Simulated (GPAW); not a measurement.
## YN (P6_3/mmc): G0W0 with GPAW, start to end

Wanted: ground state, empty states, screening and self-energy for YN (P6_3/mmc).

Program: GPAW 26.7.0. Level of theory: LDA and many-body steps on it, plane waves. Results are calculated unless marked as measured.

This is a report of a sequence of runs, with most program output left out.

### Step 1. Set-up

Symmetry: P6_3/mmc, No. 194, hexagonal system. Conventional cell: a = 4.040 Å, b = 4.040 Å, c = 4.930 Å, α = 90.00°, β = 90.00°, γ = 120.00°. Nearest to Y lie 5 N at 2.33 to 2.46 Å. N has 5 Y at 2.33 to 2.46 Å nearest. Farther neighbours and most contacts between anions are not listed.

Structure file:

```cif
data_structure
_symmetry_space_group_name_H-M 'P6_3/mmc'
_symmetry_Int_Tables_number 194
_cell_length_a 4.0399
_cell_length_b 4.0399
_cell_length_c 4.9298
_cell_angle_alpha 90.000
_cell_angle_beta 90.000
_cell_angle_gamma 120.000
_cell_volume 69.68
loop_
_atom_site_label
_atom_site_type_symbol
_atom_site_symmetry_multiplicity
_atom_site_Wyckoff_symbol
_atom_site_fract_x
_atom_site_fract_y
_atom_site_fract_z
_atom_site_occupancy
Y1 Y 2 d 0.33333 0.66667 0.75000 1
N1 N 2 c 0.33333 0.66667 0.25000 1
```

The cell and positions are those that the Materials Project relaxed with its own functionals (PBE, PBE+U or r2SCAN), kept fixed. This is not the form that YN usually takes at ambient conditions.

### Step 2. Ground state

This step: GPAW 26.7.0; DFT, LDA, plane waves, PAW.

The ground-state density comes first.

Contents of run.py:

```python
import json
import numpy as np
from gpaw.mpi import world
from ase import Atoms
from gpaw import GPAW, PW, FermiDirac

atoms = Atoms(['Y', 'Y', 'N', 'N'],
    cell=[[4.0398704122, 0.0000000000, 0.0000000000],
      [-2.0199352061, 3.4986304050, 0.0000000000],
      [0.0000000000, 0.0000000000, 4.9298340000]],
    scaled_positions=[[0.3333333333, 0.6666666667, 0.7500000000],
      [0.6666666667, 0.3333333333, 0.2500000000],
      [0.3333333333, 0.6666666667, 0.2500000000],
      [0.6666666667, 0.3333333333, 0.7500000000]],
    pbc=(True, True, True))
calc = GPAW(mode=PW(600),
    xc='LDA',
    kpts={'size': (6, 6, 6), 'gamma': True},
    occupations=FermiDirac(0.001),
    nbands=-8,
    convergence={'density': 1e-6, 'bands': -3},
    maxiter=100,
    txt='gs.txt')
atoms.calc = calc
res = {'energy': atoms.get_potential_energy()}
kpts = calc.get_ibz_k_points()
res['kpts'] = kpts
res['eigenvalues'] = [calc.get_eigenvalues(kpt=k) for k in range(len(kpts))]
res['n_electrons'] = calc.get_number_of_electrons()
calc.write('gs.gpw')

if world.rank == 0:
    with open('result.json', 'w') as f:
        json.dump(res, f, default=lambda x: x.tolist())
```

On the command line:

```sh
$ mpirun -n 4 gpaw python run.py
```

Run time: 13 s. Hardware: 4 MPI ranks of Arm Neoverse V2, shared host; peak memory 0.77 GiB.

Numbers from this step:

* total energy: -35.56 eV
* gap: 0.6500 eV
* k of the valence top: 0, 0, 0
* k of the conduction bottom: 0.3333, 0.3333, 0
* least direct gap: 0.9139 eV

The gap is indirect, with the least direct gap 0.26 eV higher.

### Step 3. Empty states on the mesh, 3×3×4 mesh, 244 bands

The sums over transitions need many empty states on a uniform mesh; this step solves for them.

Contents of run.py:

```python
import json
import numpy as np
from gpaw.mpi import world
from gpaw import GPAW

calc = GPAW('gs.gpw').fixed_density(kpts={'size': (3, 3, 4), 'gamma': True},
    parallel={'domain': 1, 'band': 1},
    txt='nscf.txt')
calc.diagonalize_full_hamiltonian(nbands=244)
calc.write('full.gpw', mode='all')
res = {}
kpts = calc.get_ibz_k_points()
res['kpts'] = kpts
res['eigenvalues'] = [calc.get_eigenvalues(kpt=k) for k in range(len(kpts))]
res['n_electrons'] = calc.get_number_of_electrons()

if world.rank == 0:
    with open('result.json', 'w') as f:
        json.dump(res, f, default=lambda x: x.tolist())
```

On the command line:

```sh
$ mpirun -n 4 gpaw python run.py
```

It took 36 s on 4 MPI ranks; peak memory 2.4 GiB; 2.4 min of CPU time.

This step gave:

* gap: 0.6500 eV
* k of the valence top: 0, 0, 0
* k of the conduction bottom: 0.3333, 0.3333, 0
* least direct gap: 0.9139 eV
* k points computed: 10
* lowest point of the top converged band, above the valence top: 114.0091 eV

On this mesh the gap is 0.650 eV.

### Step 4. Screening and self-energy, 3×3×4 mesh, 108 bands, screening to 78 eV

Now the one-shot GW correction: screening in the RPA, then the self-energy of the levels asked for.

This step: G0W0 on LDA, plane waves, PAW.

Contents of run.py:

```python
import json
import numpy as np
from gpaw.mpi import world
from gpaw.response.g0w0 import G0W0

gw = G0W0('full.gpw',
    filename='gw',
    kpts=[0, 7],
    bands=(14, 18),
    ecut=78,
    nbands=108,
    integrate_gamma='WS',
    ppa=True)
gw.calculate()
res = {mode: {k: v for k, v in r.items() if k != 'sigma_eskwn'}
       for mode, r in gw.all_results.items()}

if world.rank == 0:
    with open('result.json', 'w') as f:
        json.dump(res, f, default=lambda x: x.tolist())
```

On the command line:

```sh
$ mpirun -n 4 gpaw python run.py
```

Wall time 25 s (4 MPI ranks); peak memory 1.3 GiB; 100 s of CPU time.

Numbers from this step:

* G0W0 gap on the points computed: 1.339 eV
* least direct G0W0 gap on the computed points: 1.642 eV
* Z at the valence top: 0.7756
* Z at the conduction bottom: 0.8209
* starting gap on the mesh: 0.6500 eV
* k of the valence top: 0, 0, 0
* k of the conduction bottom: 0.3333, 0.3333, 0

The gap on the mesh goes from 0.65 eV to 1.34 eV, a correction of +0.69 eV.

Limits: finite bands, cutoff and mesh; no spin-orbit coupling; coarse k mesh. v1 is the top filled band, c1 the lowest empty one. Levels before and after the correction, in eV, zero at the valence-band top of each column:

```tsv
	conduction bottom	valence top
Kohn-Sham	0.65	0.00
G0W0	1.34	0.00
```

```tsv
	level	energy (eV)
Kohn-Sham	Γ v2	-1.299
Kohn-Sham	Γ v1	0.000
Kohn-Sham	Γ c1	1.801
Kohn-Sham	Γ c2	2.938
Kohn-Sham	(0.333 0.333 0) v2	-1.197
Kohn-Sham	(0.333 0.333 0) v1	-0.264
Kohn-Sham	(0.333 0.333 0) c1	0.650
Kohn-Sham	(0.333 0.333 0) c2	1.537
G0W0	Γ v2	-1.627
G0W0	Γ v1	0.000
G0W0	Γ c1	2.024
G0W0	Γ c2	4.078
G0W0	(0.333 0.333 0) v2	-1.397
G0W0	(0.333 0.333 0) v1	-0.304
G0W0	(0.333 0.333 0) c1	1.339
G0W0	(0.333 0.333 0) c2	2.357
```

### Step 5. Where the time went

Times are wall times on 4 MPI ranks of Arm Neoverse V2, shared host, good to a factor of about two.

```tsv
step	time	share	memory (GiB)
ground state	13 s	18 %	0.77
empty states on the mesh	36 s	48 %	2.4
screening and self-energy	25 s	34 %	1.3
```

### Step 6. Results

```
LDA gap              : 0.65 eV, indirect
G0W0 gap on the mesh : 1.34 eV
GW settings          : 3×3×4 mesh, 108 bands, screening to 78 eV, Godby-Needs plasmon pole
known limits         : not at the basis limit; no spin-orbit coupling; coarse k mesh
```

In words: G0W0 moves the gap on the mesh from 0.65 eV to 1.34 eV (+0.69 eV), with Z of 0.78 and 0.82 at the edges. Only 2 of the mesh's irreducible points were corrected, so a valley elsewhere could overtake. Bands and cutoff are finite, so the gap is not at the basis limit. The miss can reach some tenths of an eV and take either sign; the mesh is an error of its own. These stock PAW sets were not made for GW. In the G0W0 run levels were corrected at 2 k points alone, so a gap called «on the mesh» is the least over those, and an edge elsewhere would be missed. The 3×3×4 mesh is coarse for this cell, which bears on the long-range parts of exchange and screening. The many-body steps are scalar-relativistic: spin-orbit coupling is not in them.

[Paths, hosts, dates, memory and timing lines, banners, echoed tables and standing remarks are left out of the program output.]

[Logs are printed without paths, hosts, clocks, repeated set-up lines and the standing remarks that a program may print on its own settings, such as how far it seeks lower states.]

[Runs of the session that timed out or met a known fault of the program may be left out.]

[Hosts, paths, dates, database ids (printed as entryN), source tags and the programs' standing remarks are cut or masked in the printed files.]
